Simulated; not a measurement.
# The vacancy V_P in SrCd2P2 (P-3m1) at charge 0

One charge state (0) of a vacancy in SrCd2P2 (P-3m1), run in a cell of 40 host atoms with 1 P taken out.

Program: an electronic-structure code. Level of theory: plane-wave PAW DFT, PBEsol; relaxation and single points of a defect supercell. Results are calculated unless marked as measured.

### 1. Starting point

The cell holds 39 atoms: 8 Sr, 16 Cd and 15 P. Its edges and angles: a = 8.618 Å, b = 8.618 Å, c = 14.368 Å, α = 90.0°, β = 90.0°, γ = 120.0°. It derives from SrCd2P2 (space group P-3m1). Nearest the centre at fractional (0.333, 0.667, 0.374): Cd31 at 2.62 Å, Cd2 at 2.62 Å, Cd12 at 2.62 Å, Cd13 at 2.75 Å, Sr35 at 3.08 Å, Sr15 at 3.08 Å, Sr25 at 3.08 Å, P33 at 4.31 Å.

Known beforehand: the electronic dielectric constant, (12.06, 12.06, 10.95), and the static one, (18.72, 18.72, 23.60), computed on the host (DFPT, PBEsol).

The cell's shortest repeat is 8.6 Å.

Spin is on, and the cell's moment is fixed at 1 μB.

### 2. Relaxing the atoms, PBEsol

The atoms start from small random displacements, which break the site symmetry. Forces are taken at the zone centre alone. The electron count is odd, so at least one spin is unpaired; this run locks the moment at 1 μB.

The input, q0_M1.relax/input.yaml:

```yaml
crystal:
  lattice:
    - [8.61848826, 0.0, 0.0]
    - [-4.30924413, 7.46382977, 0.0]
    - [0.0, 0.0, 14.36849301]
  atoms:
    - { symbol: Sr, position: [0.0, 0.0, 0.0] }
    - { symbol: Cd, position: [0.16666667, 0.33333333, 0.31757523] }
    - { symbol: Cd, position: [0.33333333, 0.16666667, 0.18242477] }
    - { symbol: P, position: [0.33333333, 0.16666667, 0.37372976] }
    - { symbol: P, position: [0.16666667, 0.33333333, 0.12627024] }
    - { symbol: Sr, position: [0.0, 0.0, 0.5] }
    - { symbol: Cd, position: [0.16666667, 0.33333333, 0.81757523] }
    - { symbol: Cd, position: [0.33333333, 0.16666667, 0.68242477] }
    - { symbol: P, position: [0.33333333, 0.16666667, 0.87372976] }
    - { symbol: P, position: [0.16666667, 0.33333333, 0.62627024] }
    - { symbol: Sr, position: [0.0, 0.5, 0.0] }
    - { symbol: Cd, position: [0.16666667, 0.83333333, 0.31757523] }
    - { symbol: Cd, position: [0.33333333, 0.66666667, 0.18242477] }
    - { symbol: P, position: [0.16666667, 0.83333333, 0.12627024] }
    - { symbol: Sr, position: [0.0, 0.5, 0.5] }
    - { symbol: Cd, position: [0.16666667, 0.83333333, 0.81757523] }
    - { symbol: Cd, position: [0.33333333, 0.66666667, 0.68242477] }
    - { symbol: P, position: [0.33333333, 0.66666667, 0.87372976] }
    - { symbol: P, position: [0.16666667, 0.83333333, 0.62627024] }
    - { symbol: Sr, position: [0.5, 0.0, 0.0] }
    - { symbol: Cd, position: [0.66666667, 0.33333333, 0.31757523] }
    - { symbol: Cd, position: [0.83333333, 0.16666667, 0.18242477] }
    - { symbol: P, position: [0.83333333, 0.16666667, 0.37372976] }
    - { symbol: P, position: [0.66666667, 0.33333333, 0.12627024] }
    - { symbol: Sr, position: [0.5, 0.0, 0.5] }
    - { symbol: Cd, position: [0.66666667, 0.33333333, 0.81757523] }
    - { symbol: Cd, position: [0.83333333, 0.16666667, 0.68242477] }
    - { symbol: P, position: [0.83333333, 0.16666667, 0.87372976] }
    - { symbol: P, position: [0.66666667, 0.33333333, 0.62627024] }
    - { symbol: Sr, position: [0.5, 0.5, 0.0] }
    - { symbol: Cd, position: [0.66666667, 0.83333333, 0.31757523] }
    - { symbol: Cd, position: [0.83333333, 0.66666667, 0.18242477] }
    - { symbol: P, position: [0.83333333, 0.66666667, 0.37372976] }
    - { symbol: P, position: [0.66666667, 0.83333333, 0.12627024] }
    - { symbol: Sr, position: [0.5, 0.5, 0.5] }
    - { symbol: Cd, position: [0.66666667, 0.83333333, 0.81757523] }
    - { symbol: Cd, position: [0.83333333, 0.66666667, 0.68242477] }
    - { symbol: P, position: [0.83333333, 0.66666667, 0.87372976] }
    - { symbol: P, position: [0.66666667, 0.83333333, 0.62627024] }
  host:
    repeats: [2, 2, 2]
    atoms:
      - { symbol: Sr, position: [0.0, 0.0, 0.0] }
      - { symbol: Cd, position: [0.33333333, 0.66666667, 0.63515045] }
      - { symbol: Cd, position: [0.66666667, 0.33333333, 0.36484955] }
      - { symbol: P, position: [0.66666667, 0.33333333, 0.74745951] }
      - { symbol: P, position: [0.33333333, 0.66666667, 0.25254049] }
basis:
  ecutwfc: 420
  xc_grid: 2
hamiltonian:
  xc: pbesol
kpoints:
  mp_grid: { grid: [1, 1, 1] }
magnetization:
  spin_polarized: true
  initial_magnetization: 1
  spin_locking: { lock_magnetization: hard }
scf:
  occupations: { method: fixed }
  max_iter: 100
output:
  forces: true
  charged_corrections:
    epsilon: [12.06, 12.06, 10.95]
    static_epsilon: [18.72, 18.72, 23.6]
    defect_position: [0.333333, 0.666667, 0.372837]
relax:
  f_tol: 0.02
  max_steps: 80
  random_displacement: { seed: 5777 }
checkpoint:
  write: "../q0_M1.relax.run"
  compress: false
  write_wavefunctions: true
  write_every: 100000
```

Command:

```bash
$ dft run input.yaml --threads 4 --pin off --max-ram 6594MiB --backend cpu --events-out ev --progress --plain --runs-dir out
```

Numbers of over 12 decimals in the logs are rounded to 6 here.

Log:

```text
[... repeated set-up lines and file paths are left out, and long positions are rounded to six places ...]
Engine: dft, aarch64-unknown-linux-gnu
Pseudopotentials: kind: paw
Pseudopotential: Sr, paw, valence charge 10, recommended cutoff 420 eV (normal), Sr.paw
Pseudopotential: Cd, paw, valence charge 20, recommended cutoff 420 eV (normal), Cd.paw
Pseudopotential: P, paw, valence charge 5, recommended cutoff 420 eV (normal), P.paw
Functional definition: PBEsol
  exchange = pbesol_x
  correlation = pbesol_c
Crystal: 39 atoms, lattice volume = 924.281 Å³
Basis set: ecut = 420 eV, 18007 PW (Γ), exchange–correlation on 120×120×200 points (8 copies of the dense FFT grid, shifted against one another)
Bands: 286, of which v1, the nominal top of the filled ones, is band 238 counted from 1 (237 counted from 0)
Symmetry: 1 space group operations
k-points: 1
Non-local potential: Sr, projectors of the file, l = 0: 3, l = 1: 2, l = 2: 2
Non-local potential: Cd, projectors of the file, l = 0: 3, l = 1: 2, l = 2: 2, l = 3: 1
Non-local potential: P, projectors of the file, l = 0: 2, l = 1: 2, l = 2: 2
PAW form: soft (Blöchl's): semilocal exchange-correlation on the pseudo side does not see the compensation charge
PAW frozen core: Sr, regenerated for the run's functional, and the local potential with it (the file was generated under x = pbe(κ = 0.804, μ = 0.219515), c = pbe(β = 0.066725))
PAW frozen core: Cd, regenerated for the run's functional, and the local potential with it (the file was generated under x = pbe(κ = 0.804, μ = 0.219515), c = pbe(β = 0.066725))
PAW frozen core: P, regenerated for the run's functional, and the local potential with it (the file was generated under x = pbe(κ = 0.804, μ = 0.219515), c = pbe(β = 0.066725))
PAW one-centre angular grid: Sr, 110 points (default); XC on 64 Gauss nodes
PAW one-centre angular grid: Cd, 590 points (default); XC on 64 Gauss nodes
PAW one-centre angular grid: P, 110 points (default); XC on 64 Gauss nodes
Initial density: superposition of atomic densities (chi_scale 0.1, normalization cell, long waves kept (reshape's long-wave potential 0.23 eV rms))
Starting moments: Σ|m| = 1 μB on 39 of 39 sites
Initial wavefunctions: pseudopotential atomic-orbital guess
Functional: x = pbesol(κ = 0.804, μ = 0.123457), c = pbesol(β = 0.046)
SCF iter   1: F=—  HF=-170025.499323 eV  |F-HF|=—  |Δ(HF+E_count)|=         —  Δρ=2.80e-2 (↑2.80e-2 ↓2.69e-2)  dr2=1.33e2  dr2_m=1.88e-2  M=1.000 μB ∫|m|=1.017 μB  β_m=0.30  ethr=3.10e-3  ⟨swp⟩=6.0  Hψ=1998  notcnv=0  defer=92
preconditioner: auto → Resta (q_TF=auto, 2.442 Å⁻¹)  ε∞=5.5  [insulator: Δε(μ)=0.047 eV  Ē_g=10.533 eV  n_scr=244 (ndim 8)  ℏωp=22.2 eV  f_vac=0.005  ε∞_Penn≈5.5]
spin=Collinear: Resta preconditioning applied to the charge; magnetization (m = ρ↑ − ρ↓) channel mixes plain (no charge-response kernel on spin).
SCF iter   2: F=—  HF=-170006.463911 eV  |F-HF|=—  |Δ(HF+E_count)|=    1.90e1  Δρ=1.54e-2 (↑1.54e-2 ↓1.52e-2)  dr2=4.44e1  dr2_m=8.05e-3  M=1.000 μB ∫|m|=1.014 μB  β_m=0.49  ethr=3.10e-3  ⟨swp⟩=4.0  Hψ=960  notcnv=0  defer=86
SCF iter   3: F=—  HF=-169996.293618 eV  |F-HF|=—  |Δ(HF+E_count)|=    1.02e1  Δρ=4.98e-3 (↑4.83e-3 ↓4.98e-3)  dr2=1.59e0  dr2_m=4.10e-3  M=1.000 μB ∫|m|=1.056 μB  β_m=0.58  ethr=3.10e-3  ⟨swp⟩=4.5  Hψ=1100  notcnv=0  defer=82
SCF iter   4: F=—  HF=-169995.914441 eV  |F-HF|=—  |Δ(HF+E_count)|=   3.79e-1  Δρ=2.18e-3 (↑2.18e-3 ↓2.05e-3)  dr2=3.22e-1  dr2_m=1.52e-3  M=1.000 μB ∫|m|=1.078 μB  β_m=0.70  ethr=3.34e-4  ⟨swp⟩=3.5  Hψ=748  notcnv=0  defer=93
SCF iter   5: F=—  HF=-169995.923182 eV  |F-HF|=—  |Δ(HF+E_count)|=   8.74e-3  Δρ=1.86e-3 (↑1.86e-3 ↓9.07e-4)  dr2=5.23e-1  dr2_m=4.96e-3  M=1.000 μB ∫|m|=1.077 μB  β_m=0.61  ethr=6.78e-5  ⟨swp⟩=4.0  Hψ=638  notcnv=0  defer=93
SCF iter   6: F=—  HF=-169995.898383 eV  |F-HF|=—  |Δ(HF+E_count)|=   2.48e-2  Δρ=4.38e-4 (↑4.38e-4 ↓4.21e-4)  dr2=1.13e-2  dr2_m=7.43e-5  M=1.000 μB ∫|m|=1.083 μB  β_m=0.78  ethr=6.78e-5  ⟨swp⟩=4.0  Hψ=570  notcnv=0  defer=93
SCF iter   7: F=—  HF=-169995.901467 eV  |F-HF|=—  |Δ(HF+E_count)|=   3.08e-3  Δρ=1.57e-4 (↑1.57e-4 ↓1.57e-4)  dr2=1.38e-3  dr2_m=3.58e-6  M=1.000 μB ∫|m|=1.092 μB  β_m=0.83  ethr=2.38e-6  ⟨swp⟩=3.5  Hψ=949  notcnv=0  defer=93
SCF iter   8: F=—  HF=-169995.900739 eV  |F-HF|=—  |Δ(HF+E_count)|=   7.29e-4  Δρ=6.61e-5 (↑6.61e-5 ↓6.38e-5)  dr2=2.56e-4  dr2_m=3.00e-6  M=1.000 μB ∫|m|=1.094 μB  β_m=0.91  ethr=2.91e-7  ⟨swp⟩=2.0  Hψ=958  notcnv=0  defer=92
SCF iter   9: F=—  HF=-169995.900871 eV  |F-HF|=—  |Δ(HF+E_count)|=   1.33e-4  Δρ=3.14e-5 (↑3.10e-5 ↓3.14e-5)  dr2=4.51e-5  dr2_m=1.57e-7  M=1.000 μB ∫|m|=1.093 μB  β_m=0.86  ethr=5.40e-8  ⟨swp⟩=3.0  Hψ=936  notcnv=0  defer=92
SCF iter  10: F=-169995.900878 eV  HF=-169995.900879 eV  |F-HF|=5.13e-7  |Δ(HF+E_count)|=   7.10e-6  Δρ=8.72e-6 (↑8.72e-6 ↓8.28e-6)  dr2=4.75e-6  dr2_m=3.73e-8  M=1.000 μB ∫|m|=1.093 μB  ethr=2.11e-9  ⟨swp⟩=6.0  Hψ=1690  notcnv=0
SCF 1 converged in 10 iterations: F = -169995.900878 eV  dr2 = 4.75e-6
  greatest PAW one-centre occupation: 1.000 electrons in one spin orbital (limit 2), on the Cd atom at site 30 (counted from 0), in its partial waves of l = 0
relax step   1: F+E_penalty+E_count = -169995.90087804 eV  Δ(F+E_penalty+E_count) = +0.000e0 eV  max|allowed force component| = 1.100e0 eV/Å  Δτ_max = 0.0000 Å  (10 SCF iters, dr2 threshold 1.00e-5 eV, accepted)
[... the SCF cycles and remarks between the steps are left out from here to the last step ...]
relax step   2: F+E_penalty+E_count = -169997.03993815 eV  Δ(F+E_penalty+E_count) = -1.139e0 eV  max|allowed force component| = 3.281e-1 eV/Å  Δτ_max = 0.1999 Å  (7 SCF iters, dr2 threshold 7.56e-5 eV, accepted)
relax step   3: F+E_penalty+E_count = -169997.16497725 eV  Δ(F+E_penalty+E_count) = -1.250e-1 eV  max|allowed force component| = 2.551e-1 eV/Å  Δτ_max = 0.0854 Å  (7 SCF iters, dr2 threshold 6.73e-6 eV, accepted)
relax step   4: F+E_penalty+E_count = -169997.19352334 eV  Δ(F+E_penalty+E_count) = -2.855e-2 eV  max|allowed force component| = 7.736e-2 eV/Å  Δτ_max = 0.1033 Å  (7 SCF iters, dr2 threshold 5.80e-6 eV, accepted)
relax step   5: F+E_penalty+E_count = -169997.19654463 eV  Δ(F+E_penalty+E_count) = -3.021e-3 eV  max|allowed force component| = 3.409e-2 eV/Å  Δτ_max = 0.0365 Å  (7 SCF iters, dr2 threshold 5.50e-7 eV, accepted)
SCF iter   1: F=—  HF=-169997.200889 eV  |F-HF|=—  |Δ(HF+E_count)|=         —  Δρ=2.10e-4 (↑2.10e-4 ↓2.10e-4)  dr2=5.55e-3  dr2_m=8.10e-6  M=1.000 μB ∫|m|=1.094 μB  β_m=0.30  ethr=1.25e-5  ⟨swp⟩=6.0  Hψ=1222  notcnv=0  defer=93
[...]
SCF iter   6: F=—  HF=-169997.198312 eV  |F-HF|=—  |Δ(HF+E_count)|=   7.61e-8  Δρ=1.82e-6 (↑1.78e-6 ↓1.82e-6)  dr2=1.77e-7  dr2_m=8.09e-10  M=1.000 μB ∫|m|=1.094 μB  β_m=0.89  ethr=3.08e-10  ⟨swp⟩=3.0  Hψ=825  notcnv=0  defer=93
SCF iter   7: F=-169997.198312 eV  HF=-169997.198312 eV  |F-HF|=1.78e-8  |Δ(HF+E_count)|=   4.74e-8  Δρ=6.51e-7 (↑6.51e-7 ↓6.13e-7)  dr2=3.26e-8  dr2_m=5.52e-11  M=1.000 μB ∫|m|=1.094 μB  ethr=2.11e-11  ⟨swp⟩=5.0  Hψ=1483  notcnv=0
SCF 6 converged in 7 iterations: F = -169997.198312 eV  dr2 = 3.26e-8
relax step   6: F+E_penalty+E_count = -169997.19831168 eV  Δ(F+E_penalty+E_count) = -1.767e-3 eV  max|allowed force component| = 6.378e-3 eV/Å  Δτ_max = 0.0204 Å  (7 SCF iters, accepted)
NSCF: frozen V_eff on 1 k-points
the band table was solved once a step of the walk had ended and its energy, with any forces and stress, was formed, with the checks that follow a solve (2428 applications of the Hamiltonian). They found nothing against the state; [...]
SCF converged after 7 iterations
Stability checked in part: among states of this total moment the steps that led to this state did not find it unstable. No probe was made; neither looks for a lower state of another moment (fixed_total_moment; see scf.lower_state_search)
Magnetization: 1.0000 μB (238.0000 up, 237.0000 down)
Absolute magnetization: 1.1067 μB (∫|ρ↑−ρ↓|, with the PAW one-centre terms)
Spin contamination: 0.0008 ħ² per cell (⟨S²⟩ above its minimum at these occupations)
Per-site moments (μB) at R_I (Å): [(0.00134679, 1.247955), (0.000605924, 1.096851), (0.016831, 1.102958), [... 36 left out ...]
Free energy (F): -169997.198312 eV
Harris-Foulkes:  -169997.198312 eV  (|F-HF|=1.78e-8)
Internal energy: -169997.198312 eV  (E = F + TS)
E sigma→0 (E₀):  -169997.198312 eV
Fermi energy:    10.406153 (↑ 10.406153, ↓ 9.585704) eV
--- Per-component energies (eV) ---
  E_band       = -8076.566607
  E_kinetic    = 11103.022304
  E_local      = -71722.791734  (includes V_loc(G=0)·N_el)
  E_nonlocal   = 2711.475034
  E_hartree    = 32322.217844
  E_xc         = -5106.543442
  E_vxc        = -5753.784422  (∫ρ·V_xc dr)
  E_paw        = -93676.108241  (= ΣΔE_a)
  E_vpaw       = -9058.921744  (= ΣTr[D̂ρ^β])
  E_aug_tail   = 0.000224  (compensation charges beyond the density's cutoff)
  E_ewald      = -45635.707877
  E_core_change = 7.237576  (= ΣΔE_core)
  E_smearing   = -0.000000  (= −TS)
  E_closure    = -0.000000  (closes the sum)
  Σ components = -169997.198312   (vs F -169997.198312, Δ=0.00e0)
--- Forces (eV/Å), atoms counted from 1 ---
  atom   1  Sr     0.00008115     0.00021752     0.00241651
  atom   2  Cd     0.00003916     0.00637792     0.00235000
  atom   3  Cd    -0.00191168    -0.00107699    -0.00301855
  atom   4  P     -0.00545684    -0.00322374    -0.00266728
  atom   5  P      0.00009130    -0.00374065    -0.00421713
  atom   6  Sr     0.00038216     0.00039311     0.00187662
  atom   7  Cd    -0.00016946    -0.00043751    -0.00056273
  atom   8  Cd     0.00264678     0.00144730     0.00130771
  atom   9  P      0.00041329     0.00063254    -0.00107848
  atom  10  P     -0.00019674     0.00285771     0.00249863
  atom  11  Sr     0.00228575     0.00194614     0.00175417
  atom  12  Cd     0.00566351    -0.00229871     0.00213857
  atom  13  Cd     0.00066982    -0.00015770     0.00040588
  atom  14  P     -0.00319261     0.00195632    -0.00443654
  atom  15  Sr     0.00005941    -0.00001454     0.00104312
  atom  16  Cd    -0.00094139     0.00025927     0.00010621
  atom  17  Cd     0.00082618     0.00008058     0.00118256
  atom  18  P      0.00001423     0.00049572    -0.00160319
  atom  19  P      0.00133605    -0.00117402     0.00198132
  atom  20  Sr    -0.00021137    -0.00300320     0.00059460
  atom  21  Cd    -0.00035383     0.00041548     0.00352336
  atom  22  Cd     0.00197527    -0.00117337    -0.00288662
  atom  23  P      0.00555347    -0.00217242    -0.00393683
  atom  24  P     -0.00011824     0.00032746    -0.00095270
  atom  25  Sr     0.00084598    -0.00096232    -0.00051423
  atom  26  Cd    -0.00002839     0.00007637     0.00045277
  atom  27  Cd    -0.00212496     0.00039252     0.00078676
  atom  28  P     -0.00038139    -0.00000402    -0.00137547
  atom  29  P     -0.00016688     0.00042963     0.00587707
  atom  30  Sr    -0.00230063     0.00183665     0.00126328
  atom  31  Cd    -0.00632594    -0.00314301     0.00186064
  atom  32  Cd     0.00015024     0.00141142    -0.00224657
  atom  33  P      0.00049202     0.00466804    -0.00329548
  atom  34  P      0.00225067     0.00147732    -0.00324070
  atom  35  Sr    -0.00028340    -0.00005676     0.00017832
  atom  36  Cd     0.00049748     0.00029581    -0.00004400
  atom  37  Cd     0.00012842    -0.00317474     0.00112304
  atom  38  P     -0.00017681    -0.00119434    -0.00153405
  atom  39  P     -0.00206060    -0.00098712     0.00292160
  max |Σ_I F_I| component: 3.22e-5 eV/Å
--- Band table (eV) ---
  k-point 0 ↑: bands = ["-93.0634", "-93.0633", "-93.0632", "-92.9841", [... 278 left out ...] "14.5951", "14.5956", "14.7639", "14.7640"]
  k-point 0 ↓: bands = ["-93.0630", "-93.0630", "-93.0629", "-92.9838", [... 278 left out ...] "14.6146", "14.6151", "14.8077", "14.8077"]
--- Relaxed structure (6 steps of the walk, 6 accepted, 0 SCFs on fresh bases) ---
  F+E_penalty+E_count = -169997.19831168 eV   max|allowed force component| = 6.378e-3 eV/Å
  atoms:
    - { symbol: Sr, position: [-0.000543, -0.000727, 0.004907] }
    - { symbol: Cd, position: [0.166172, 0.332789, 0.312241] }
    - { symbol: Cd, position: [0.334739, 0.166912, 0.183920] }
    - { symbol: P, position: [0.332603, 0.165860, 0.377514] }
    - { symbol: P, position: [0.168725, 0.337837, 0.120726] }
    - { symbol: Sr, position: [-0.000587, -0.000743, 0.498747] }
    - { symbol: Cd, position: [0.166647, 0.333657, 0.813507] }
    - { symbol: Cd, position: [0.324907, 0.162033, 0.690370] }
    - { symbol: P, position: [0.329052, 0.164046, 0.882013] }
    - { symbol: P, position: [0.166476, 0.333386, 0.612772] }
    - { symbol: Sr, position: [0.003345, 0.501201, 0.001312] }
    - { symbol: Cd, position: [0.166193, 0.832468, 0.312241] }
    - { symbol: Cd, position: [0.332783, 0.665947, 0.193510] }
    - { symbol: P, position: [0.168725, 0.829982, 0.120713] }
    - { symbol: Sr, position: [-0.017031, 0.491064, 0.510101] }
    - { symbol: Cd, position: [0.166667, 0.832046, 0.813494] }
    - { symbol: Cd, position: [0.332733, 0.665912, 0.686413] }
    - { symbol: P, position: [0.332776, 0.665899, 0.879080] }
    - { symbol: P, position: [0.166485, 0.832215, 0.612817] }
    - { symbol: Sr, position: [0.497493, -0.004646, 0.001338] }
    - { symbol: Cd, position: [0.666109, 0.332597, 0.307922] }
    - { symbol: Cd, position: [0.831792, 0.166924, 0.183914] }
    - { symbol: P, position: [0.832815, 0.165831, 0.377554] }
    - { symbol: P, position: [0.666106, 0.332580, 0.109864] }
    - { symbol: Sr, position: [0.507628, 0.015770, 0.510140] }
    - { symbol: Cd, position: [0.666119, 0.332627, 0.822207] }
    - { symbol: Cd, position: [0.836695, 0.162069, 0.690372] }
    - { symbol: P, position: [0.834640, 0.164071, 0.882019] }
    - { symbol: P, position: [0.666100, 0.332641, 0.629349] }
    - { symbol: Sr, position: [0.497478, 0.501189, 0.001326] }
    - { symbol: Cd, position: [0.665956, 0.832530, 0.312224] }
    - { symbol: Cd, position: [0.831801, 0.663974, 0.183888] }
    - { symbol: P, position: [0.832849, 0.666122, 0.377517] }
    - { symbol: P, position: [0.660911, 0.829993, 0.120691] }
    - { symbol: Sr, position: [0.507657, 0.491063, 0.510113] }
    - { symbol: Cd, position: [0.665022, 0.832069, 0.813493] }
    - { symbol: Cd, position: [0.836680, 0.673822, 0.690374] }
    - { symbol: P, position: [0.834664, 0.669701, 0.882032] }
    - { symbol: P, position: [0.665291, 0.832233, 0.612782] }
```

The job ended after 61 s (4 threads of Arm Neoverse V2, shared host; peak memory 1.8 GiB).

Relaxation path:

```
step  energy less that of the first step (eV)  largest force component (eV/Å)
   1                                   0.0000                          1.0996
   2                                  -1.1391                          0.3281
   3                                  -1.2641                          0.2551
   4                                  -1.2926                          0.0774
   5                                  -1.2957                          0.0341
   6                                  -1.2974                          0.0064
```

The atoms that moved most (Å, from the sites as typed, ahead of the random displacement, the mean shift of all atoms taken out):

| atom | dx | dy | dz | length |
| --- | --- | --- | --- | --- |
| P24 | 0.000 | 0.000 | -0.243 | 0.243 |
| P10 | 0.000 | 0.006 | -0.201 | 0.201 |
| P39 | -0.005 | -0.003 | -0.201 | 0.201 |
| P19 | 0.005 | -0.003 | -0.200 | 0.200 |
| Sr25 | 0.000 | 0.123 | 0.139 | 0.185 |
| Sr15 | -0.107 | -0.061 | 0.138 | 0.185 |
| Sr35 | 0.106 | -0.061 | 0.138 | 0.185 |
| Cd13 | 0.000 | 0.000 | 0.152 | 0.152 |

Final coordinates:

```xyz
39
Lattice="8.6185 0.0000 0.0000 -4.3092 7.4638 0.0000 0.0000 0.0000 14.3685" Properties=species:S:1:pos:R:3 pbc="T T T"
Sr   -0.0015   -0.0054    0.0705
Cd   -0.0019    2.4839    4.4864
Cd    2.1657    1.2458    2.6427
P     2.1518    1.2380    5.4243
P    -0.0017    2.5216    1.7346
Sr   -0.0019   -0.0055    7.1662
Cd   -0.0016    2.4904   11.6889
Cd    2.1020    1.2094    9.9196
P     2.1290    1.2244   12.6732
P    -0.0019    2.4883    8.8046
Sr   -2.1310    3.7409    0.0189
Cd   -2.1550    6.2134    4.4864
Cd   -0.0016    4.9705    2.7804
P    -2.1224    6.1948    1.7345
Sr   -2.2629    3.6652    7.3294
Cd   -2.1491    6.2102   11.6887
Cd   -0.0019    4.9703    9.8627
P    -0.0015    4.9702   12.6311
P    -2.1514    6.2115    8.8053
Sr    4.3077   -0.0347    0.0192
Cd    4.3076    2.4825    4.4244
Cd    6.4495    1.2459    2.6426
P     6.4630    1.2377    5.4249
P     4.3077    2.4823    1.5786
Sr    4.3070    0.1177    7.3299
Cd    4.3076    2.4827   11.8139
Cd    6.5126    1.2097    9.9196
P     6.4863    1.2246   12.6733
P     4.3073    2.4828    9.0428
Sr    2.1278    3.7408    0.0191
Cd    2.1520    6.2139    4.4862
Cd    4.3076    4.9558    2.6422
P     4.3074    4.9718    5.4243
P     2.1194    6.1949    1.7342
Sr    2.2591    3.6652    7.3296
Cd    2.1459    6.2104   11.6887
Cd    4.3073    5.0293    9.9196
P     4.3076    4.9985   12.6735
P     2.1475    6.2116    8.8048
```

The largest force component ends at 0.0064 eV/Å, within the tolerance of 0.02 eV/Å. The energy fell by 1.30 eV, counted from the randomly displaced start.

The atoms nearest to the centre after the run:

```
atom  distance (Å)
Cd13         2.589
Cd31         2.635
Cd12         2.637
 Cd2         2.644
Sr25         3.261
Sr35         3.265
Sr15         3.268
 P39         4.235
 P19         4.238
 P10         4.241
```

(Continued in part 2 of 2.)

[Logs are printed without paths, hosts, clocks, repeated set-up lines and the standing remarks that a program may print on its own settings, such as how far it seeks lower states.]

[Hosts, paths, dates, database ids (printed as entryN), source tags and the programs' standing remarks are cut or masked in the printed files.]

[A defect's name tells the site on which it was built; relaxed atoms can leave that site.]

[For some hosts the program warned that the k-mesh of the response run may be too coarse for force constants and the static dielectric constant; such warnings are not shown here.]
